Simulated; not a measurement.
# AlH3 (Fd-3m): Al_H, q = 0

How does the lattice of AlH3 (Fd-3m) respond to Al_H at charge 0, and which states lie at the filling edge? The model is a cell of 128 host atoms with 1 H taken out and 1 Al put in.

Method: plane-wave PAW DFT, LDA; relaxation and single points of a defect supercell.

### Step 1. The structure

The cell holds 128 atoms: 33 Al and 95 H. Its edges and angles: a = 12.656 Å, b = 12.656 Å, c = 12.656 Å, α = 60.0°, β = 60.0°, γ = 60.0°. It derives from AlH3 (space group Fd-3m). Nearest the centre at fractional (0.349, 0.349, 0.651): Al22 at 0.00 Å, Al19 at 1.71 Å, Al20 at 1.71 Å, H13 at 2.33 Å, H15 at 2.33 Å, H32 at 2.33 Å, H30 at 2.33 Å, H25 at 2.50 Å.

Screening for the image-charge correction: ε∞ = 3.71, ε0 = 7.72, computed on the host (DFPT, LDA).

The cell's shortest repeat is 12.7 Å.

### Step 2. Relaxing the atoms, LDA

Random displacements of about 0.03 Å break the site symmetry at the start, so that the relaxation can reach a distorted minimum if there is one. Forces are taken at the zone centre alone.

A first try with fixed occupations did not converge (74 cycles in all, 29 s). This run has a Fermi–Dirac width of 0.01 eV.

File q0.relax_smeared/input.yaml:

```yaml
crystal:
  lattice:
    - [0.0, 4.47456488, 4.47456488]
    - [4.47456488, 0.0, 4.47456488]
    - [4.47456488, 4.47456488, 0.0]
  atoms:
    - { symbol: Al, position: [0.125, 0.625, 0.625] }
    - { symbol: Al, position: [0.625, 0.125, 0.625] }
    - { symbol: Al, position: [0.625, 0.625, 0.125] }
    - { symbol: Al, position: [0.625, 0.625, 0.625] }
    - { symbol: H, position: [0.30253662, 0.30253662, 0.69746338] }
    - { symbol: H, position: [0.69746338, 0.69746338, 0.30253662] }
    - { symbol: H, position: [0.30253662, 0.69746338, 0.30253662] }
    - { symbol: H, position: [0.69746338, 0.30253662, 0.69746338] }
    - { symbol: H, position: [0.69746338, 0.30253662, 0.30253662] }
    - { symbol: H, position: [0.30253662, 0.69746338, 0.69746338] }
    - { symbol: H, position: [0.94746338, 0.94746338, 0.55253662] }
    - { symbol: H, position: [0.55253662, 0.55253662, 0.94746338] }
    - { symbol: H, position: [0.94746338, 0.55253662, 0.94746338] }
    - { symbol: H, position: [0.55253662, 0.94746338, 0.55253662] }
    - { symbol: H, position: [0.55253662, 0.94746338, 0.94746338] }
    - { symbol: H, position: [0.94746338, 0.55253662, 0.55253662] }
  supercell: [2, 2, 2]
  defects: [{ substitution: { at: 21, symbol: Al } }]
basis:
  ecutwfc: 420
  xc_grid: 2
hamiltonian:
  xc: lda
kpoints:
  mp_grid: { grid: [1, 1, 1] }
scf:
  occupations: { method: fermi_dirac, width: 0.01 }
  max_iter: 60
output:
  forces: true
  charged_corrections: { epsilon: 3.71, static_epsilon: 7.72 }
relax:
  f_tol: 0.02
  max_steps: 80
  random_displacement: { amplitude: 0.03, seed: 449 }
checkpoint:
  write: "../q0.relax_smeared.run"
  compress: false
  write_wavefunctions: true
  write_every: 100000
```

Command:

```bash
$ dft run input.yaml --threads 4 --pin off --max-ram 6594MiB --backend cpu --events-out ev --progress --plain --runs-dir out
```

Numbers of over 12 decimals in the logs are rounded to 6 here.

The program printed:

```text
[... repeated set-up lines and file paths are left out, and long positions are rounded to six places ...]
Engine: dft, aarch64-unknown-linux-gnu
Pseudopotentials: kind: paw
Pseudopotential: Al, paw, valence charge 3, recommended cutoff 420 eV (normal), Al.paw
Pseudopotential: H, paw, valence charge 1, recommended cutoff 420 eV (normal), H.paw
Functional definition: SPW92
  exchange = slater_x
  correlation = pw_c
Crystal: 128 atoms, lattice volume = 1433.417 Å³
Basis set: ecut = 420 eV, 27941 PW (Γ), exchange–correlation on 180×180×180 points (8 copies of the dense FFT grid, shifted against one another)
Bands: 225, of which v1, the nominal top of the filled ones, is band 97 counted from 1 (96 counted from 0)
Symmetry: 1 space group operations
k-points: 1
Non-local potential: Al, projectors of the file, l = 0: 2, l = 1: 2, l = 2: 1
Non-local potential: H, projectors of the file, l = 0: 2, l = 1: 1
PAW form: soft (Blöchl's): semilocal exchange-correlation on the pseudo side does not see the compensation charge
PAW frozen core: Al, regenerated for the run's functional, and the local potential with it (the file was generated under x = pbe(κ = 0.804, μ = 0.219515), c = pbe(β = 0.066725))
PAW one-centre angular grid: Al, 110 points (default); XC on 64 Gauss nodes
PAW one-centre angular grid: H, 110 points (default); XC on 64 Gauss nodes
Initial density: superposition of atomic densities (neutral atoms: chi_scale 0, normalization atom), corrected by the library's trained network
Initial wavefunctions: pseudopotential atomic-orbital guess
Functional: x = slater, c = lda
SCF iter   1: F=—  HF=-18393.592594 eV  |F-HF|=—  |Δ(HF+E_count)|=         —  Δρ=1.28e-2  dr2=2.09e0  ethr=1.77e-3  ⟨swp⟩=6.0  Hψ=1140  notcnv=0  defer=99
preconditioner: auto → Resta (q_TF=auto, 1.955 Å⁻¹)  ε∞=2.7  [insulator: Δε(μ)=0.471 eV  Ē_g=10.569 eV  σ=0.010 eV  W_gap=1.00  n_scr=168 (ndim 8)  ℏωp=13.7 eV  f_vac=0.141  D(μ)=0.00/eV (n_scr^D=0)  ε∞_Penn≈2.7  vacuum switching on, ρ_ref=8.1e-3 e/Å³]
SCF iter   2: F=—  HF=-18392.962881 eV  |F-HF|=—  |Δ(HF+E_count)|=   6.30e-1  Δρ=5.31e-3  dr2=3.56e-1  ethr=1.08e-3  ⟨swp⟩=2.0  Hψ=270  notcnv=0  defer=118
SCF iter   3: F=—  HF=-18392.861754 eV  |F-HF|=—  |Δ(HF+E_count)|=   1.01e-1  Δρ=7.79e-4  dr2=2.14e-2  ethr=1.84e-4  ⟨swp⟩=2.0  Hψ=214  notcnv=0  defer=118
SCF iter   4: F=—  HF=-18392.858975 eV  |F-HF|=—  |Δ(HF+E_count)|=   2.78e-3  Δρ=2.77e-4  dr2=2.36e-3  ethr=1.10e-5  ⟨swp⟩=2.0  Hψ=198  notcnv=0  defer=118
SCF iter   5: F=—  HF=-18392.859778 eV  |F-HF|=—  |Δ(HF+E_count)|=   8.03e-4  Δρ=1.92e-4  dr2=1.15e-3  ethr=1.22e-6  ⟨swp⟩=3.0  Hψ=327  notcnv=0  defer=118
SCF iter   6: F=—  HF=-18392.859714 eV  |F-HF|=—  |Δ(HF+E_count)|=   6.38e-5  Δρ=1.07e-4  dr2=3.10e-4  ethr=5.92e-7  ⟨swp⟩=2.0  Hψ=148  notcnv=0  defer=118
SCF iter   7: F=—  HF=-18392.859694 eV  |F-HF|=—  |Δ(HF+E_count)|=   2.06e-5  Δρ=2.11e-5  dr2=1.08e-5  ethr=1.60e-7  ⟨swp⟩=2.0  Hψ=111  notcnv=0  defer=118
SCF iter   8: F=-18392.859699 eV  HF=-18392.859699 eV  |F-HF|=1.54e-7  |Δ(HF+E_count)|=   5.72e-6  Δρ=6.99e-6  dr2=1.32e-6  ethr=5.15e-9  ⟨swp⟩=4.0  Hψ=505  notcnv=0
SCF 1 converged in 8 iterations: F = -18392.859699 eV  dr2 = 1.32e-6
  greatest PAW one-centre occupation: 0.718 electrons in one spin orbital (limit 2), on the Al atom at site 21 (counted from 0), in its partial waves of l = 0
relax step   1: F+E_penalty+E_count = -18392.85969943 eV  Δ(F+E_penalty+E_count) = +0.000e0 eV  max|allowed force component| = 1.546e1 eV/Å  Δτ_max = 0.0000 Å  (8 SCF iters, dr2 threshold 1.00e-5 eV, accepted)
[... the SCF cycles and remarks between the steps are left out from here to the last step ...]
relax step   2: F+E_penalty+E_count = -18399.80256373 eV  Δ(F+E_penalty+E_count) = -6.943e0 eV  max|allowed force component| = 6.861e0 eV/Å  Δτ_max = 0.1948 Å  (6 SCF iters, dr2 threshold 1.00e-4 eV, accepted)
relax step   3: F+E_penalty+E_count = -18402.31749113 eV  Δ(F+E_penalty+E_count) = -2.515e0 eV  max|allowed force component| = 3.820e0 eV/Å  Δτ_max = 0.1911 Å  (11 SCF iters, dr2 threshold 1.00e-4 eV, accepted)
relax step   4: F+E_penalty+E_count = -18403.37341671 eV  Δ(F+E_penalty+E_count) = -1.056e0 eV  max|allowed force component| = 3.957e0 eV/Å  Δτ_max = 0.1949 Å  (14 SCF iters, dr2 threshold 1.00e-4 eV, accepted)
relax step   5: F+E_penalty+E_count = -18404.34637331 eV  Δ(F+E_penalty+E_count) = -9.730e-1 eV  max|allowed force component| = 3.170e0 eV/Å  Δτ_max = 0.1981 Å  (6 SCF iters, dr2 threshold 1.00e-4 eV, accepted)
relax step   6: F+E_penalty+E_count = -18405.04613315 eV  Δ(F+E_penalty+E_count) = -6.998e-1 eV  max|allowed force component| = 1.795e0 eV/Å  Δτ_max = 0.1909 Å  (5 SCF iters, dr2 threshold 1.00e-4 eV, accepted)
relax step   7: F+E_penalty+E_count = -18405.54670092 eV  Δ(F+E_penalty+E_count) = -5.006e-1 eV  max|allowed force component| = 7.437e-1 eV/Å  Δτ_max = 0.1951 Å  (4 SCF iters, dr2 threshold 1.00e-4 eV, accepted)
relax step   8: F+E_penalty+E_count = -18405.94573539 eV  Δ(F+E_penalty+E_count) = -3.990e-1 eV  max|allowed force component| = 4.903e-1 eV/Å  Δτ_max = 0.2000 Å  (4 SCF iters, dr2 threshold 9.50e-5 eV, accepted)
relax step   9: F+E_penalty+E_count = -18406.26720430 eV  Δ(F+E_penalty+E_count) = -3.215e-1 eV  max|allowed force component| = 2.974e-1 eV/Å  Δτ_max = 0.2000 Å  (5 SCF iters, dr2 threshold 4.13e-5 eV, accepted)
relax step  10: F+E_penalty+E_count = -18406.35111705 eV  Δ(F+E_penalty+E_count) = -8.391e-2 eV  max|allowed force component| = 2.357e-1 eV/Å  Δτ_max = 0.2000 Å  (4 SCF iters, dr2 threshold 3.25e-5 eV, accepted)
relax step  11: F+E_penalty+E_count = -18406.37835405 eV  Δ(F+E_penalty+E_count) = -2.724e-2 eV  max|allowed force component| = 1.430e-1 eV/Å  Δτ_max = 0.1076 Å  (5 SCF iters, dr2 threshold 2.04e-5 eV, accepted)
relax step  12: F+E_penalty+E_count = -18406.38222986 eV  Δ(F+E_penalty+E_count) = -3.876e-3 eV  max|allowed force component| = 1.612e-1 eV/Å  Δτ_max = 0.0835 Å  (5 SCF iters, dr2 threshold 7.53e-6 eV, accepted)
relax step  13: F+E_penalty+E_count = -18406.39313072 eV  Δ(F+E_penalty+E_count) = -1.090e-2 eV  max|allowed force component| = 3.176e-2 eV/Å  Δτ_max = 0.0470 Å  (4 SCF iters, dr2 threshold 9.56e-6 eV, accepted)
relax step  14: F+E_penalty+E_count = -18406.39359094 eV  Δ(F+E_penalty+E_count) = -4.602e-4 eV  max|allowed force component| = 5.911e-2 eV/Å  Δτ_max = 0.0166 Å  (5 SCF iters, accepted)
SCF iter   1: F=—  HF=-18406.394333 eV  |F-HF|=—  |Δ(HF+E_count)|=         —  Δρ=3.62e-4  dr2=1.69e-3  ethr=9.83e-6  ⟨swp⟩=5.0  Hψ=625  notcnv=0  defer=98
SCF iter   2: F=—  HF=-18406.393954 eV  |F-HF|=—  |Δ(HF+E_count)|=   3.79e-4  Δρ=1.77e-4  dr2=3.12e-4  ethr=8.71e-7  ⟨swp⟩=1.0  Hψ=259  notcnv=0  defer=98
SCF iter   3: F=—  HF=-18406.393881 eV  |F-HF|=—  |Δ(HF+E_count)|=   7.36e-5  Δρ=2.47e-5  dr2=8.45e-6  ethr=1.61e-7  ⟨swp⟩=3.0  Hψ=200  notcnv=0  defer=98
SCF iter   4: F=—  HF=-18406.394229 eV  |F-HF|=—  |Δ(HF+E_count)|=   3.48e-4  Δρ=3.57e-6  dr2=3.72e-7  ethr=4.36e-9  ⟨swp⟩=2.0  Hψ=144  notcnv=0  defer=98
SCF iter   5: F=-18406.394229 eV  HF=-18406.394229 eV  |F-HF|=7.06e-9  |Δ(HF+E_count)|=   8.02e-8  Δρ=1.15e-6  dr2=6.03e-8  ethr=5.15e-11  ⟨swp⟩=4.0  Hψ=507  notcnv=0
SCF 15 converged in 5 iterations: F = -18406.394229 eV  dr2 = 6.03e-8
relax step  15: F+E_penalty+E_count = -18406.39422893 eV  Δ(F+E_penalty+E_count) = -6.380e-4 eV  max|allowed force component| = 1.091e-2 eV/Å  Δτ_max = 0.0114 Å  (5 SCF iters, accepted)
NSCF: frozen V_eff on 1 k-points
the band table was solved once a step of the walk had ended and its energy, with any forces and stress, was formed, with the checks that follow a solve (1257 applications of the Hamiltonian). They found nothing against the state; [...]
SCF converged after 5 iterations
Free energy (F): -18406.394229 eV
Harris-Foulkes:  -18406.394229 eV  (|F-HF|=7.06e-9)
Internal energy: -18406.394229 eV  (E = F + TS)
E sigma→0 (E₀):  -18406.394229 eV
Fermi energy:    1.760524 eV
--- Per-component energies (eV) ---
  E_band       = -753.390324
  E_kinetic    = 2100.829445
  E_local      = -3117.456267  (includes V_loc(G=0)·N_el)
  E_nonlocal   = 480.929869
  E_hartree    = 1020.305134
  E_xc         = -2140.062332
  E_vxc        = -2066.992198  (∫ρ·V_xc dr)
  E_paw        = -14674.743411  (= ΣΔE_a)
  E_vpaw       = -191.193113  (= ΣTr[D̂ρ^β])
  E_aug_tail   = -0.118442  (compensation charges beyond the density's cutoff)
  E_ewald      = -2077.916871
  E_core_change = 1.838646  (= ΣΔE_core)
  E_smearing   = -0.000000  (= −TS)
  E_closure    = 0.000000  (closes the sum)
  Σ components = -18406.394229   (vs F -18406.394229, Δ=0.00e0)
--- Forces (eV/Å), atoms counted from 1 ---
  atom   1  Al     0.00163787     0.00295421     0.00308619
  atom   2  Al     0.00436737     0.00238851     0.00111499
  [... 10 atoms left out ...]
  atom  13  H     -0.00155302     0.00114952     0.00364832
  [... 1 atom left out ...]
  atom  15  H     -0.00041739    -0.00254626     0.00139929
  [... 3 atoms left out ...]
  atom  19  Al     0.00622517     0.00366978    -0.00637645
  atom  20  Al    -0.00793502    -0.00682599     0.00674123
  [... 1 atom left out ...]
  atom  22  Al     0.00183220     0.00587974    -0.01091202
  atom  23  H     -0.00116394     0.00032460     0.00374251
  atom  24  H      0.00595364    -0.00127114     0.00747235
  [... 1 atom left out ...]
  atom  26  H     -0.00153196     0.00576821     0.00403482
  [... 3 atoms left out ...]
  atom  30  H     -0.00005961     0.00029483     0.00121013
  [... 1 atom left out ...]
  atom  32  H      0.00030282     0.00372937    -0.00117855
  [... 96 atoms left out ...]
  max |Σ_I F_I| component: 2.62e-5 eV/Å
--- Band table (eV) ---
  k-point 0: bands = ["-9.1831", "-8.6173", "-8.5467", "-8.5239", [... 217 left out ...] "10.4598", "10.5218", "10.5974", "10.6273"]
--- Relaxed structure (15 steps of the walk, 15 accepted, 0 SCFs on fresh bases) ---
  F+E_penalty+E_count = -18406.39422893 eV   max|allowed force component| = 1.091e-2 eV/Å
  atoms:
    - { symbol: Al, position: [0.063975, 0.313898, 0.309651] }
    - { symbol: Al, position: [0.313563, 0.064287, 0.309685] }
    [... 10 atoms left out ...]
    - { symbol: H, position: [0.474843, 0.276608, 0.480135] }
    [... 1 atom left out ...]
    - { symbol: H, position: [0.276373, 0.475223, 0.480128] }
    [... 3 atoms left out ...]
    - { symbol: Al, position: [0.313127, 0.313460, 0.577526] }
    - { symbol: Al, position: [0.300387, 0.300683, 0.811601] }
    [... 1 atom left out ...]
    - { symbol: Al, position: [0.434477, 0.435149, 0.596410] }
    - { symbol: H, position: [0.147245, 0.347181, 0.657494] }
    - { symbol: H, position: [0.344619, 0.136619, 0.864770] }
    [... 1 atom left out ...]
    - { symbol: H, position: [0.136333, 0.345042, 0.864659] }
    [... 3 atoms left out ...]
    - { symbol: H, position: [0.296654, 0.471631, 0.751173] }
    [... 1 atom left out ...]
    - { symbol: H, position: [0.471298, 0.297208, 0.750994] }
    [... 96 atoms left out ...]
```

It took 88 s on 4 threads of Arm Neoverse V2, shared host; peak memory 1.3 GiB.

The steps of the relaxation:

| step | energy less that of the first step (eV) | largest force component (eV/Å) |
| --- | --- | --- |
| 1 | 0.0000 | 15.4565 |
| 2 | -6.9429 | 6.8613 |
| 3 | -9.4578 | 3.8196 |
| 4 | -10.5137 | 3.9567 |
| 5 | -11.4867 | 3.1701 |
| 6 | -12.1864 | 1.7949 |
| 7 | -12.6870 | 0.7437 |
| 8 | -13.0860 | 0.4903 |
| 9 | -13.4075 | 0.2974 |
| 10 | -13.4914 | 0.2357 |
| 11 | -13.5187 | 0.1430 |
| 12 | -13.5225 | 0.1612 |
| 13 | -13.5334 | 0.0318 |
| 14 | -13.5339 | 0.0591 |
| 15 | -13.5345 | 0.0109 |

The atoms that moved most (Å, from the sites as typed, ahead of the random displacement, the mean shift of all atoms taken out):

```csv
atom,dx,dy,dz,length
Al22,0.281,0.277,1.541,1.591
H32,-0.041,-0.247,0.166,0.300
H30,-0.245,-0.041,0.164,0.298
Al20,-0.116,-0.115,-0.214,0.269
Al19,0.141,0.141,0.015,0.200
H24,0.011,0.108,-0.167,0.199
H26,0.108,0.010,-0.166,0.198
H12,0.071,0.071,0.078,0.128
```

The largest force component ends at 0.0109 eV/Å, within the tolerance of 0.02 eV/Å. The energy fell by 13.53 eV, counted from the randomly displaced start.

Neighbours of Al22 at the end:

```csv
atom,distance (Å)
H30,1.943
H32,1.943
Al20,2.612
H15,2.759
H13,2.762
H57,2.767
H87,2.771
Al19,2.809
```

(Continued in part 2 of 2.)

[Logs are printed without paths, hosts, clocks, repeated set-up lines and the standing remarks that a program may print on its own settings, such as how far it seeks lower states.]

[Hosts, paths, dates, database ids (printed as entryN), source tags and the programs' standing remarks are cut or masked in the printed files.]

[A defect's name tells the site on which it was built; relaxed atoms can leave that site.]

[For some hosts the program warned that the k-mesh of the response run may be too coarse for force constants and the static dielectric constant; such warnings are not shown here.]
